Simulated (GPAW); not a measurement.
# CsBr: optical spectrum from first principles, part 2 of 2

Wanted: where CsBr starts to absorb, how strongly, and its refractive index. The cell comes from an older database entry, whose edges can differ from later determinations, mostly by under a per cent.

GPAW 26.7.0; DFT, PBE, plane-wave PAW (GPAW data sets), scalar-relativistic, RPA, optical limit.

So far. Step 2 (Ground state): There is a gap, 4.53 eV on this mesh (points off the mesh can give less), so no carriers' term is needed.

The database entry behind the starting cell differs from later determinations by our own check (0.1 to 0.3 % short, probably kX units), so it need not match the best structure at ambient conditions.

### Step 4. Dielectric function, RPA

Local fields let the induced charge screen the field inside the cell, which as a rule lowers ε, most along directions where the density is uneven.

This step: DFT, PBE, plane-wave PAW (GPAW data sets), scalar-relativistic, RPA, optical limit (GPAW 26.7.0).

The input, df.py:

```python
from gpaw.response.df import DielectricFunction

df = DielectricFunction('full.gpw', frequencies={'type': 'nonlinear', 'domega0': 0.03, 'omega2': 8},
                        ecut=60,
                        eta=0.15,
                        nbands=46,
                        txt='df.txt')
for direction in ['x']:
    df.get_dielectric_function(xc='RPA', direction=direction, filename=f'df_{direction}.csv')
```

The run is started by

```sh
> OMP_NUM_THREADS=1 python df.py
```

What it wrote:

```text
Using integrator: PointIntegrator
NonLinearFrequencyDescriptor(from 0.000 to 54.352 eV, 476 points)
Nonperiodic BCs:  [False False False]
Using integrator: PointIntegrator
NonLinearFrequencyDescriptor(from 0.000 to 54.352 eV, 476 points)
Nonperiodic BCs:  [False False False]

Calculating chi0 body with:
    Ground state adapter containing:
    Number of spins: 1
    Number of kpoints: 512
    Number of irreducible kpoints: 35
    Number of completely occupied states: 8
    Number of partially occupied states: 8

    Linear response parametrization:
    q_c: [0.0, 0.0, 0.0]
    Number of frequency points: 476
    Planewave cutoff: 60.0
    Number of bands: 46
    Number of planewaves: 81
    Broadening (eta): 0.15

Integrating chi0 body.

Symmetries of q_c:
    Direct symmetries (Uq -> q): 48
    Indirect symmetries (TUq -> q): 0
In total 48 allowed symmetries.

35 groups of equivalent kpoints. 93.1640625% reduction.

Integral kind: spectral function

Calculating chi0 optical extensions with:
    Ground state adapter containing:
    Number of spins: 1
    Number of kpoints: 512
    Number of irreducible kpoints: 35
    Number of completely occupied states: 8
    Number of partially occupied states: 8

    Linear response parametrization:
    Number of frequency points: 476
    Planewave cutoff: 60.0
    Number of bands: 46
    Number of planewaves: 81
    Broadening (eta): 0.15
Integrating chi0 head and wings.

Symmetries of q_c:
    Direct symmetries (Uq -> q): 48
    Indirect symmetries (TUq -> q): 0
In total 48 allowed symmetries.

35 groups of equivalent kpoints. 93.1640625% reduction.

Integral kind: spectral function wings
```

The job ended after 11 s (1 thread of Arm Neoverse V1, shared host; peak memory 0.35 GiB).

This step gave:

| Property | Result |
| --- | --- |
| electronic dielectric constant ε∞, mean over x, y and z (by symmetry where fewer were run) | 2.834 |
| main peak of Im epsilon, first axis | 6.726 eV |

Some rows of df_x.csv (energy; Re and Im without local fields; Re and Im with them):

```text
0.000000, 3.359758, 0.000000, 2.834342, 0.000000
0.555532, 3.370480, 0.005839, 2.842291, 0.004328
1.143969, 3.406194, 0.012544, 2.868760, 0.009295
1.768324, 3.475235, 0.021027, 2.919907, 0.015572
2.431988, 3.593103, 0.033129, 3.007159, 0.024514
3.138794, 3.791966, 0.053512, 3.154235, 0.039567
3.893091, 4.155991, 0.100258, 3.423650, 0.074471
4.699832, 4.932242, 0.365794, 3.983444, 0.280978
5.564682, 5.870154, 1.691091, 4.570187, 1.155596
6.494155, 3.843766, 5.030308, 3.735965, 3.646026
7.495775, 2.669072, 3.485959, 2.082458, 2.653314
8.578281, 0.495707, 4.006935, 1.541284, 3.383749
9.751884, 1.090035, 1.376703, 0.538017, 1.366439
11.028587, 2.750003, 1.436078, 1.692903, 0.825228
12.422601, 1.628299, 4.174850, 1.824722, 2.084316
13.950874, 0.169224, 2.633106, 0.615694, 1.665087
15.633783, -1.122048, 1.966446, 0.843349, 1.481703
17.496047, -0.073741, 0.611886, 0.128770, 0.705431
19.567954, -0.299918, 0.554927, 0.849806, 1.088181
```

The Im ε, E ∥ x has structure finer than the step of the table below, so its rows give means over 1 eV, whole bins alone (the curve runs from 0 to 21.9 eV). Peaks (eV: height): 6.7: 4.10, 8.6: 3.38, 13.2: 2.39, 16.5: 2.35, 19.7: 1.34.

Values under the direct gap are tails of Lorentzian lines. The Im ε, E ∥ x by photon energy; means over each step:

| photon energy (eV) | Im ε, E ∥ x |
| --- | --- |
| 1 | 0.00811 |
| 2 | 0.0186 |
| 3 | 0.0368 |
| 4 | 0.0999 |
| 5 | 0.616 |
| 6 | 2.28 |
| 7 | 3.23 |
| 8 | 2.66 |
| 9 | 2.68 |
| 10 | 1.19 |
| 11 | 0.827 |
| 12 | 1.60 |
| 13 | 2.17 |
| 14 | 1.67 |
| 15 | 1.45 |
| 16 | 1.75 |
| 17 | 1.31 |
| 18 | 0.684 |
| 19 | 0.785 |
| 20 | 1.03 |
| 21 | 0.577 |

Table of Re ε, E ∥ x by photon energy:

| photon energy (eV) | Re ε, E ∥ x |
| --- | --- |
| 0 | 2.83 |
| 1 | 2.86 |
| 2 | 2.95 |
| 3 | 3.12 |
| 4 | 3.48 |
| 5 | 4.19 |
| 6 | 4.94 |
| 7 | 1.98 |
| 8 | 2.15 |
| 9 | 0.439 |
| 10 | 0.611 |
| 11 | 1.66 |
| 12 | 2.29 |
| 13 | 1.38 |
| 14 | 0.629 |
| 15 | 0.941 |
| 16 | 0.900 |
| 17 | -0.471 |
| 18 | 0.404 |
| 19 | 0.594 |
| 20 | 0.194 |
| 21 | 0.238 |

The loss function −Im 1/ε at q → 0, E ∥ x has structure finer than the step of the table below, so its rows give means over 1 eV, whole bins alone (the curve runs from 0 to 21.9 eV). Peaks (eV: height): 10.0: 0.672, 17.4: 1.41, 21.1: 1.55.

Values under the direct gap are tails of Lorentzian lines. Table of loss function −Im 1/ε at q → 0, E ∥ x by energy loss; means over each step:

energy loss (eV), loss function −Im 1/ε at q → 0, E ∥ x and a bar:
```
        1       0.00 
        2       0.00 
        3       0.00 
        4       0.01 
        5       0.03 #
        6       0.08 ##
        7       0.21 ####
        8       0.23 #####
        9       0.37 ########
       10       0.62 #############
       11       0.29 ######
       12       0.23 #####
       13       0.36 ########
       14       0.51 ###########
       15       0.52 ###########
       16       0.46 ##########
       17       0.87 ###################
       18       1.12 ########################
       19       0.79 #################
       20       0.91 ####################
       21       1.39 ##############################
```

Table of refractive index n and extinction k by photon energy:

| photon energy (eV) | n | k |
| --- | --- | --- |
| 0.0 | 1.68 | 0 |
| 0.5 | 1.69 | 0.00115 |
| 1.0 | 1.69 | 0.00237 |
| 1.5 | 1.70 | 0.00373 |
| 2.0 | 1.72 | 0.00534 |
| 2.5 | 1.74 | 0.00738 |
| 3.0 | 1.77 | 0.0102 |
| 3.5 | 1.81 | 0.0144 |
| 4.0 | 1.87 | 0.0225 |
| 4.5 | 1.95 | 0.0581 |
| 5.0 | 2.05 | 0.151 |
| 5.5 | 2.13 | 0.246 |
| 6.0 | 2.27 | 0.481 |
| 6.5 | 2.11 | 0.863 |
| 7.0 | 1.67 | 0.899 |
| 7.5 | 1.65 | 0.804 |
| 8.0 | 1.63 | 0.706 |
| 8.5 | 1.67 | 0.984 |
| 9.0 | 1.26 | 1.07 |
| 9.5 | 0.995 | 0.859 |
| 10.0 | 0.985 | 0.600 |
| 10.5 | 1.07 | 0.388 |
| 11.0 | 1.32 | 0.297 |
| 11.5 | 1.42 | 0.339 |
| 12.0 | 1.60 | 0.508 |
| 12.5 | 1.51 | 0.734 |
| 13.0 | 1.42 | 0.790 |
| 13.5 | 1.17 | 0.799 |
| 14.0 | 1.09 | 0.747 |
| 14.5 | 1.07 | 0.708 |
| 15.0 | 1.14 | 0.599 |
| 15.5 | 1.11 | 0.664 |
| 16.0 | 1.17 | 0.691 |
| 16.5 | 1.15 | 1.01 |
| 17.0 | 0.611 | 0.918 |
| 17.5 | 0.651 | 0.542 |
| 18.0 | 0.762 | 0.420 |
| 18.5 | 0.864 | 0.448 |
| 19.0 | 0.882 | 0.429 |
| 19.5 | 1.02 | 0.471 |
| 20.0 | 0.796 | 0.663 |
| 20.5 | 0.678 | 0.526 |
| 21.0 | 0.657 | 0.440 |
| 21.5 | 0.726 | 0.345 |

The reflectivity at normal incidence, E ∥ x has structure finer than the step of the table below, so its rows give means over 0.5 eV, whole bins alone (the curve runs from 0 to 21.9 eV). Peaks (eV: height): 6.71: 20.4, 8.89: 19.9, 13.25: 14.7, 16.96: 29.2, 20.31: 13.8.

The reflectivity at normal incidence, E ∥ x by photon energy; means over each step:

photon energy (eV), reflectivity at normal incidence, E ∥ x (%) and a bar from the least value:
```
      0.5        6.5 ####
      1.0        6.6 ####
      1.5        6.7 ####
      2.0        7.0 ####
      2.5        7.3 #####
      3.0        7.7 #####
      3.5        8.3 ######
      4.0        9.2 #######
      4.5       10.5 #########
      5.0       12.2 ###########
      5.5       13.7 #############
      6.0       16.8 #################
      6.5       19.3 ####################
      7.0       16.7 #################
      7.5       13.9 #############
      8.0       13.0 ############
      8.5       17.5 ##################
      9.0       19.1 ####################
      9.5       14.8 ##############
     10.0        8.1 ######
     10.5        3.7 
     11.0        3.4 
     11.5        5.1 ##
     12.0        8.7 #######
     12.5       11.3 ##########
     13.0       12.6 ############
     13.5       12.9 ############
     14.0       11.4 ##########
     14.5        9.7 ########
     15.0        8.3 ######
     15.5        9.4 ########
     16.0       10.1 ########
     16.5       18.8 ####################
     17.0       27.1 ##############################
     17.5       14.8 ##############
     18.0        7.6 #####
     18.5        5.9 ###
     19.0        5.3 ##
     19.5        6.3 ####
     20.0       12.8 ############
     20.5       12.4 ###########
     21.0       10.2 #########
     21.5        6.7 ####
```

From ε follow the optical constants at some laser and lamp lines:

| wavelength (nm) | n | k | R (%) | 1/α |
| --- | --- | --- | --- | --- |
| 1550 | 1.69 | 0.002 | 6.6 | 66 µm |
| 1064 | 1.69 | 0.003 | 6.6 | 30 µm |
| 800 | 1.70 | 0.004 | 6.8 | 16 µm |
| 532 | 1.73 | 0.007 | 7.1 | 6.4 µm |
| 405 | 1.77 | 0.011 | 7.7 | 3.0 µm |
| 365 | 1.80 | 0.013 | 8.1 | 2.2 µm |
| 308 | 1.87 | 0.023 | 9.2 | 1.1 µm |

Below the direct gap, k and the depth come from the tails of the Lorentzian lines, not from transitions.

Rows near the edge hang on the gap, which this functional as a rule makes too small, and phonon-assisted absorption is left out.

### Step 5. Outcome

```yaml
electronic_dielectric_constant_eps_infinity_mean_over_x_y_and_z_by_symmetry_where_fewer_were_run_rpa: 2.83
main_peak_of_im_epsilon_first_axis: 6.73 eV
```

**Reading.** At this level (PBE, RPA) CsBr has ε∞ = 2.83 and n = 1.69 at 1550 nm, and Im ε peaks at 6.7 eV. On the mesh the gap is 4.53 eV and the least direct gap 4.53 eV. Local fields change the static value along x from 3.36 to 2.83 (-16 %). Distinct maxima of Im ε, read by a parabola through the highest points, lie at 6.73 eV (4.1), 8.60 eV (3.4), 13.15 eV (2.4) and 16.52 eV (2.4). Excitons and phonon-assisted transitions are missing; PBE gaps are as a rule too small, which pulls the onset down and ε∞ up. Spin-orbit coupling is left out although heavy atoms are present. The sum runs over mesh points, so small or evenly spaced maxima can still be ripples of the mesh.

[Machine, clock and banner lines and Python warnings are left out of the logs.]

[Logs are printed without paths, hosts, clocks, repeated set-up lines and the standing remarks that a program may print on its own settings, such as how far it seeks lower states.]

[Hosts, paths, dates, database ids (printed as entryN), source tags and the programs' standing remarks are cut or masked in the printed files.]
